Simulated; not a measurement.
# BiBrO (P4/nmm): the host for defect calculations

Aim: the runs on the perfect crystal BiBrO (P4/nmm) that a defect calculation needs first.

Program: an electronic-structure code. Level of theory: plane-wave PAW DFT, PBEsol; single point of the host's primitive cell on a dense mesh, in the first sound run; inputs show where later runs differ. Results are calculated unless marked as measured.

## Step 1: The structure

It takes space group P4/nmm (No. 129, tetragonal). The conventional cell has a = 3.905 Å, b = 3.905 Å, c = 8.339 Å, α = 90.00°, β = 90.00°, γ = 90.00°. Nearest to Bi lie 4 O at 2.32 Å and 4 Br at 3.16 Å. Nearest to Br lie 4 Bi at 3.16 Å. Nearest to O lie 4 Bi at 2.32 Å. Farther neighbours and most contacts between anions are not listed.

## Step 2: Primitive cell on a dense mesh

A dense mesh gives the host's converged energy, against which the supercell's sampling is tested.

dense/input.yaml

```yaml
crystal:
  lattice:
    - [3.9050752115, 0.0, 0.0]
    - [0.0, 3.9050752115, 0.0]
    - [0.0, 0.0, 8.3389977327]
  atoms:
    - { symbol: Bi, position: [0.0, 0.5, 0.849602579] }
    - { symbol: Bi, position: [0.5, 0.0, 0.150397421] }
    - { symbol: Br, position: [0.5, 0.0, 0.6641212579] }
    - { symbol: Br, position: [0.0, 0.5, 0.3358787421] }
    - { symbol: O, position: [0.0, 0.0, 0.0] }
    - { symbol: O, position: [0.5, 0.5, 0.0] }
basis:
  ecutwfc: 420
  xc_grid: 2
hamiltonian:
  xc: pbesol
kpoints:
  mp_grid: { grid: [7, 7, 4] }
scf:
  occupations: { method: fermi_dirac, width: 0.01 }
  max_iter: 80
```

Run with:

```console
dft run input.yaml --threads 4 --pin off --max-ram 15073MiB --backend cpu --events-out ev --progress --plain --runs-dir out
```

Numbers of over 12 decimals in the logs are rounded to 6 here.

Output:

```text
Engine: dft, aarch64-unknown-linux-gnu
Pseudopotentials: kind: paw
Pseudopotential: Bi, paw, valence charge 15, recommended cutoff 420 eV (normal), Bi.paw
Pseudopotential: Br, paw, valence charge 7, recommended cutoff 420 eV (normal), Br.paw
Pseudopotential: O, paw, valence charge 6, recommended cutoff 420 eV (normal), O.paw
Functional definition: PBEsol
  exchange = pbesol_x
  correlation = pbesol_c
Crystal: 6 atoms, lattice volume = 127.166 Å³
Basis set: ecut = 420 eV, 2507 PW (Γ), exchange–correlation on 54×54×120 points (8 copies of the dense FFT grid, shifted against one another)
Bands: 34, of which v1, the nominal top of the filled ones, is band 28 counted from 1 (27 counted from 0)
Symmetry: 16 space group operations
Space group: P4/nmm (ITA 129), of the structure as read, at distance tolerance 5.0e-5 Å
k-points: 30 of 196
Non-local potential: Bi, projectors of the file, l = 0: 2, l = 1: 2, l = 2: 2, l = 3: 2
Non-local potential: Br, projectors of the file, l = 0: 2, l = 1: 2, l = 2: 2
Non-local potential: O, projectors of the file, l = 0: 2, l = 1: 2, l = 2: 1
PAW form: soft (Blöchl's): semilocal exchange-correlation on the pseudo side does not see the compensation charge
PAW frozen core: Bi, regenerated for the run's functional, and the local potential with it (the file was generated under x = pbe(κ = 0.804, μ = 0.219515), c = pbe(β = 0.066725))
PAW frozen core: Br, regenerated for the run's functional, and the local potential with it (the file was generated under x = pbe(κ = 0.804, μ = 0.219515), c = pbe(β = 0.066725))
PAW frozen core: O, regenerated for the run's functional, and the local potential with it (the file was generated under x = pbe(κ = 0.804, μ = 0.219515), c = pbe(β = 0.066725))
PAW one-centre angular grid: Bi, 590 points (default); XC on 64 Gauss nodes
PAW one-centre angular grid: Br, 110 points (default); XC on 64 Gauss nodes
PAW one-centre angular grid: O, 110 points (default); XC on 64 Gauss nodes
Initial density: superposition of atomic densities (neutral atoms: chi_scale 0, normalization atom), corrected by the library's trained network
Initial wavefunctions: pseudopotential atomic-orbital guess
Functional: x = pbesol(κ = 0.804, μ = 0.123457), c = pbesol(β = 0.046)
SCF iter   1: F=—  HF=-31080.616680 eV  |F-HF|=—  |Δ(HF+E_count)|=         —  Δρ=1.02e-2  dr2=1.19e-1  ethr=1.77e-3  ⟨swp⟩=7.1  Hψ=4827  notcnv=0
preconditioner: auto → Resta (q_TF=auto, 2.380 Å⁻¹)  ε∞=3.3  [insulator: Δε(μ)=2.052 eV  Ē_g=16.374 eV  σ=0.010 eV  W_gap=1.00  n_scr=30 (ndim 8)  ℏωp=24.6 eV  f_vac=0.023  D(μ)=0.00/eV (n_scr^D=0)  ε∞_Penn≈3.3]
SCF iter   2: F=—  HF=-31080.595322 eV  |F-HF|=—  |Δ(HF+E_count)|=   2.14e-2  Δρ=4.95e-3  dr2=4.25e-2  ethr=2.13e-4  ⟨swp⟩=2.0  Hψ=1929  notcnv=0  defer=51
SCF iter   3: F=—  HF=-31080.588724 eV  |F-HF|=—  |Δ(HF+E_count)|=   6.60e-3  Δρ=1.31e-3  dr2=2.18e-3  ethr=7.58e-5  ⟨swp⟩=2.3  Hψ=1469  notcnv=0  defer=21
automatic band count: iteration 3 solves 33 bands in place of 34: the levels show a gap, and the empty bands left out lie too high to hold charge; the band table lists the bands solved (type scf.n_extra_bands for more)
SCF iter   4: F=—  HF=-31080.588524 eV  |F-HF|=—  |Δ(HF+E_count)|=   2.00e-4  Δρ=4.31e-4  dr2=1.63e-4  ethr=3.90e-6  ⟨swp⟩=2.9  Hψ=1528  notcnv=0  defer=21
SCF iter   5: F=—  HF=-31080.588605 eV  |F-HF|=—  |Δ(HF+E_count)|=   8.10e-5  Δρ=1.05e-4  dr2=1.31e-5  ethr=2.91e-7  ⟨swp⟩=2.5  Hψ=1705  notcnv=0  defer=21
SCF iter   6: F=—  HF=-31080.588572 eV  |F-HF|=—  |Δ(HF+E_count)|=   3.29e-5  Δρ=1.72e-5  dr2=4.15e-7  ethr=2.34e-8  ⟨swp⟩=2.0  Hψ=1494  notcnv=0  defer=21
SCF iter   7: F=-31080.588572 eV  HF=-31080.588572 eV  |F-HF|=1.39e-8  |Δ(HF+E_count)|=   4.02e-7  Δρ=4.06e-6  dr2=1.83e-8  ethr=2.27e-10  ⟨swp⟩=3.4  Hψ=2465  notcnv=0
SCF 1 converged in 7 iterations: F = -31080.588572 eV  dr2 = 1.83e-8
  greatest PAW one-centre occupation: 0.991 electrons in one spin orbital (limit 2), on the Bi atom at site 1 (counted from 0), in its partial waves of l = 2
SCF converged after 7 iterations
Free energy (F): -31080.588572 eV
Harris-Foulkes:  -31080.588572 eV  (|F-HF|=1.39e-8)
Internal energy: -31080.588572 eV  (E = F + TS)
E sigma→0 (E₀):  -31080.588572 eV
Fermi energy:    8.153395 eV
--- Per-component energies (eV) ---
  E_band       = -249.778068
  E_kinetic    = 1218.275253
  E_local      = -5799.821201  (includes V_loc(G=0)·N_el)
  E_nonlocal   = 1370.479663
  E_hartree    = 2158.373381
  E_xc         = -971.449673
  E_vxc        = -685.380296  (∫ρ·V_xc dr)
  E_paw        = -25729.149970  (= ΣΔE_a)
  E_vpaw       = -670.085168  (= ΣTr[D̂ρ^β])
  E_aug_tail   = 0.003960  (compensation charges beyond the density's cutoff)
  E_ewald      = -3327.734608
  E_core_change = 0.434621  (= ΣΔE_core)
  E_smearing   = -0.000000  (= −TS)
  E_closure    = -0.000000  (closes the sum)
  Σ components = -31080.588572   (vs F -31080.588572, Δ=0.00e0)
```

Wall time 1.7 s (4 threads of Arm Neoverse V1, shared host); peak memory 0.46 GiB.

## Step 3: Self-consistent run

This step: plane-wave PAW DFT, PBEsol; single point of the defect-free supercell, a test of its k-points.

System of this step: BiBrO (P4/nmm). The cell holds 144 atoms: 48 Bi, 48 Br and 48 O. Cell: a = 11.715 Å, b = 15.620 Å, c = 16.678 Å, α = 90.0°, β = 90.0°, γ = 90.0°.

pristine.sampling/input.yaml

```yaml
crystal:
  lattice:
    - [11.7152256344, 0.0, 0.0]
    - [0.0, 15.6203008459, 0.0]
    - [0.0, 0.0, 16.6779954654]
  atoms:
    - { symbol: Bi, position: [0.0, 0.125, 0.4248012895] }
    - { symbol: Bi, position: [0.1666666667, 0.0, 0.0751987105] }
    - { symbol: Br, position: [0.1666666667, 0.0, 0.332060629] }
    - { symbol: Br, position: [0.0, 0.125, 0.167939371] }
    - { symbol: O, position: [0.0, 0.0, 0.0] }
    - { symbol: O, position: [0.1666666667, 0.125, 0.0] }
    - { symbol: Bi, position: [0.0, 0.125, 0.9248012895] }
    - { symbol: Bi, position: [0.1666666667, 0.0, 0.5751987105] }
    - { symbol: Br, position: [0.1666666667, 0.0, 0.832060629] }
    - { symbol: Br, position: [0.0, 0.125, 0.667939371] }
    - { symbol: O, position: [0.0, 0.0, 0.5] }
    - { symbol: O, position: [0.1666666667, 0.125, 0.5] }
    - { symbol: Bi, position: [0.0, 0.375, 0.4248012895] }
    - { symbol: Bi, position: [0.1666666667, 0.25, 0.0751987105] }
    - { symbol: Br, position: [0.1666666667, 0.25, 0.332060629] }
    - { symbol: Br, position: [0.0, 0.375, 0.167939371] }
    - { symbol: O, position: [0.0, 0.25, 0.0] }
    - { symbol: O, position: [0.1666666667, 0.375, 0.0] }
    - { symbol: Bi, position: [0.0, 0.375, 0.9248012895] }
    - { symbol: Bi, position: [0.1666666667, 0.25, 0.5751987105] }
    - { symbol: Br, position: [0.1666666667, 0.25, 0.832060629] }
    - { symbol: Br, position: [0.0, 0.375, 0.667939371] }
    - { symbol: O, position: [0.0, 0.25, 0.5] }
    - { symbol: O, position: [0.1666666667, 0.375, 0.5] }
    - { symbol: Bi, position: [0.0, 0.625, 0.4248012895] }
    - { symbol: Bi, position: [0.1666666667, 0.5, 0.0751987105] }
    - { symbol: Br, position: [0.1666666667, 0.5, 0.332060629] }
    - { symbol: Br, position: [0.0, 0.625, 0.167939371] }
    - { symbol: O, position: [0.0, 0.5, 0.0] }
    - { symbol: O, position: [0.1666666667, 0.625, 0.0] }
[... 108 atom lines left out ...]
    - { symbol: Bi, position: [0.6666666667, 0.875, 0.9248012895] }
    - { symbol: Bi, position: [0.8333333333, 0.75, 0.5751987105] }
    - { symbol: Br, position: [0.8333333333, 0.75, 0.832060629] }
    - { symbol: Br, position: [0.6666666667, 0.875, 0.667939371] }
    - { symbol: O, position: [0.6666666667, 0.75, 0.5] }
    - { symbol: O, position: [0.8333333333, 0.875, 0.5] }
basis:
  ecutwfc: 420
  xc_grid: 2
hamiltonian:
  xc: pbesol
kpoints:
  mp_grid: { grid: [1, 1, 1] }
scf:
  occupations: { method: fermi_dirac, width: 0.01 }
  max_iter: 80
```

Output:

```text
[...]
Crystal: 144 atoms, lattice volume = 3051.996 Å³
Basis set: ecut = 420 eV, 59593 PW (Γ), exchange–correlation on 160×216×240 points (8 copies of the dense FFT grid, shifted against one another)
Bands: 816, of which v1, the nominal top of the filled ones, is band 672 counted from 1 (671 counted from 0)
Symmetry: 192 space group operations
[...]
k-points: 1
[...]
SCF iter   1: F=—  HF=-745933.978653 eV  |F-HF|=—  |Δ(HF+E_count)|=         —  Δρ=1.00e-2  dr2=2.72e0  ethr=1.77e-3  ⟨swp⟩=8.0  Hψ=4025  notcnv=0
[...]
SCF iter   7: F=-745933.350490 eV  HF=-745933.350490 eV  |F-HF|=8.15e-9  |Δ(HF+E_count)|=   5.44e-6  Δρ=3.92e-6  dr2=6.45e-7  ethr=7.44e-11  ⟨swp⟩=4.0  Hψ=2426  notcnv=0
SCF 1 converged in 7 iterations: F = -745933.350490 eV  dr2 = 6.45e-7
[...]
SCF converged after 7 iterations
Free energy (F): -745933.350490 eV
[...]
Internal energy: -745933.350490 eV  (E = F + TS)
E sigma→0 (E₀):  -745933.350490 eV
Fermi energy:    8.130708 eV
[...]
```

Run time: 68 s. Hardware: 4 threads; peak memory 5.3 GiB.

This step gave:

- energy over dense mesh: 0.005384 eV/atom

(Part 1 of 3 ends here.)

[Logs are printed without paths, hosts, clocks, repeated set-up lines and the standing remarks that a program may print on its own settings, such as how far it seeks lower states.]

[Hosts, paths, dates, database ids (printed as entryN), source tags and the programs' standing remarks are cut or masked in the printed files.]

[Runs of the host that timed out are not shown.]

[For some hosts the program warned that the k-mesh of the response run may be too coarse for force constants and the static dielectric constant; such warnings are not always shown.]

[The program warned that the k-mesh of a response run behind this text may be too coarse: force constants, and the static dielectric constant and all else formed from them, are not shown converged.]
